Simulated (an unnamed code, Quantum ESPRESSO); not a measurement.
## RbCl: heat capacity C_V against temperature, fitted and tested on a withheld row

The database entry behind the starting cell differs from later determinations by our own check (about 0.5 % short), so it need not match the best structure at ambient conditions.

System: RbCl, 1 Rb and 1 Cl in the cell, space group Fm-3m. Cell as run: a = 4.735, b = 4.735, c = 4.735 Å, angles 60.0, 60.0, 60.0°, 2 atoms.

Method: DFT PBE, scalar-relativistic, plane waves, PseudoDojo norm-conserving pseudopotentials (Quantum ESPRESSO 7.5). Settings shared by all rows: cutoff 58 Ry, 6×6×6 k-mesh, fixed occupations, 2×2×2 q-mesh, acoustic sum rule “crystal”, DOS mesh 12×12×12. These are harmonic frequencies at zero temperature: anharmonic shifts and linewidths and thermal expansion are left out. The cutoff lies under the value recommended for these files.

Harmonic thermodynamic functions per atom, summed over the density of states scaled to three modes an atom; melting is ignored.

Results; the value marked ? is withheld:

```tsv
temperature (K)	heat capacity C_V (J/mol-atom/K)
0	0.00
50	15.55
100	21.83
200	?
300	24.56
400	24.73
500	24.80
600	24.85
700	24.87
800	24.89
900	24.90
1000	24.91
```

**Question.** Fit the rows given and predict the heat capacity C_V at temperature = 200 K.

**Law.** At high temperature the harmonic heat capacity approaches 3R as C_V = 3R (1 − Θ²/20T² + b/T⁴), a parabola in 1/T², with Θ the second-moment Debye temperature. Only rows above 0.85 × 3R are used. In symbols, C_V = c0 + c1 w + c2 w², w = 10⁴/T², with heat capacity C_V in J/mol-atom/K.

**Fit.** Least squares on 9 rows gives c0 = 24.9436, c1 = -3.4892 and c2 = 0.37566.

```tsv
temperature (K)	w	computed	fit	computed − fit
100	1	21.83	21.830	0.000
300	0.11111	24.56	24.561	-0.001
400	0.0625	24.73	24.727	0.003
500	0.04	24.80	24.805	-0.005
600	0.027778	24.85	24.847	0.003
700	0.020408	24.87	24.873	-0.003
800	0.015625	24.89	24.889	0.001
900	0.012346	24.90	24.901	-0.001
1000	0.01	24.91	24.909	0.001
```

The intercept, 24.94, stands against 3R = 24.94 J/(mol K). From the linear term, Θ = √(−20 × 10⁴ c1 / c0) = 167 K.

**Prediction.** At temperature = 200 K, w = 0.25, so the law predicts 24.095 J/mol-atom/K. The computed value is 24.10 J/mol-atom/K, within one unit of its last digit of the prediction. The row lies between fitted rows, so this is an interpolation. The miss is of the size of the rounding of the printed values.

Measured cost of this study's runs, whether or not they are used above (PBE, RbCl, 2 atoms, k-mesh 6×6×6, cutoff 58 Ry), on shared hosts:

| program | run | q-mesh | hardware | wall time |
| --- | --- | --- | --- | --- |
| Quantum ESPRESSO's pw.x | SCF | – | 2 MPI ranks of Intel Xeon Platinum 8375C at 2.90GHz (Ice Lake) | 7.2 s |
| Quantum ESPRESSO's ph.x | phonons by linear response | 2×2×2 | 2 MPI ranks of Intel Xeon Platinum 8375C at 2.90GHz (Ice Lake) | 5.5 min |
| Quantum ESPRESSO's matdyn.x | phonon density of states | 2×2×2 | 1 thread of Intel Xeon Platinum 8375C at 2.90GHz (Ice Lake) | 2.9 s |

Each time is that of one step. Some steps read the files of earlier runs, which need not all be listed here.

[Host names and launcher messages were left out of these logs when they were recorded.]

[Logs are printed without paths, hosts, clocks, repeated set-up lines and the standing remarks that a program may print on its own settings, such as how far it seeks lower states.]

[Hosts, paths, dates, database ids (printed as entryN), source tags and the programs' standing remarks are cut or masked in the printed files.]
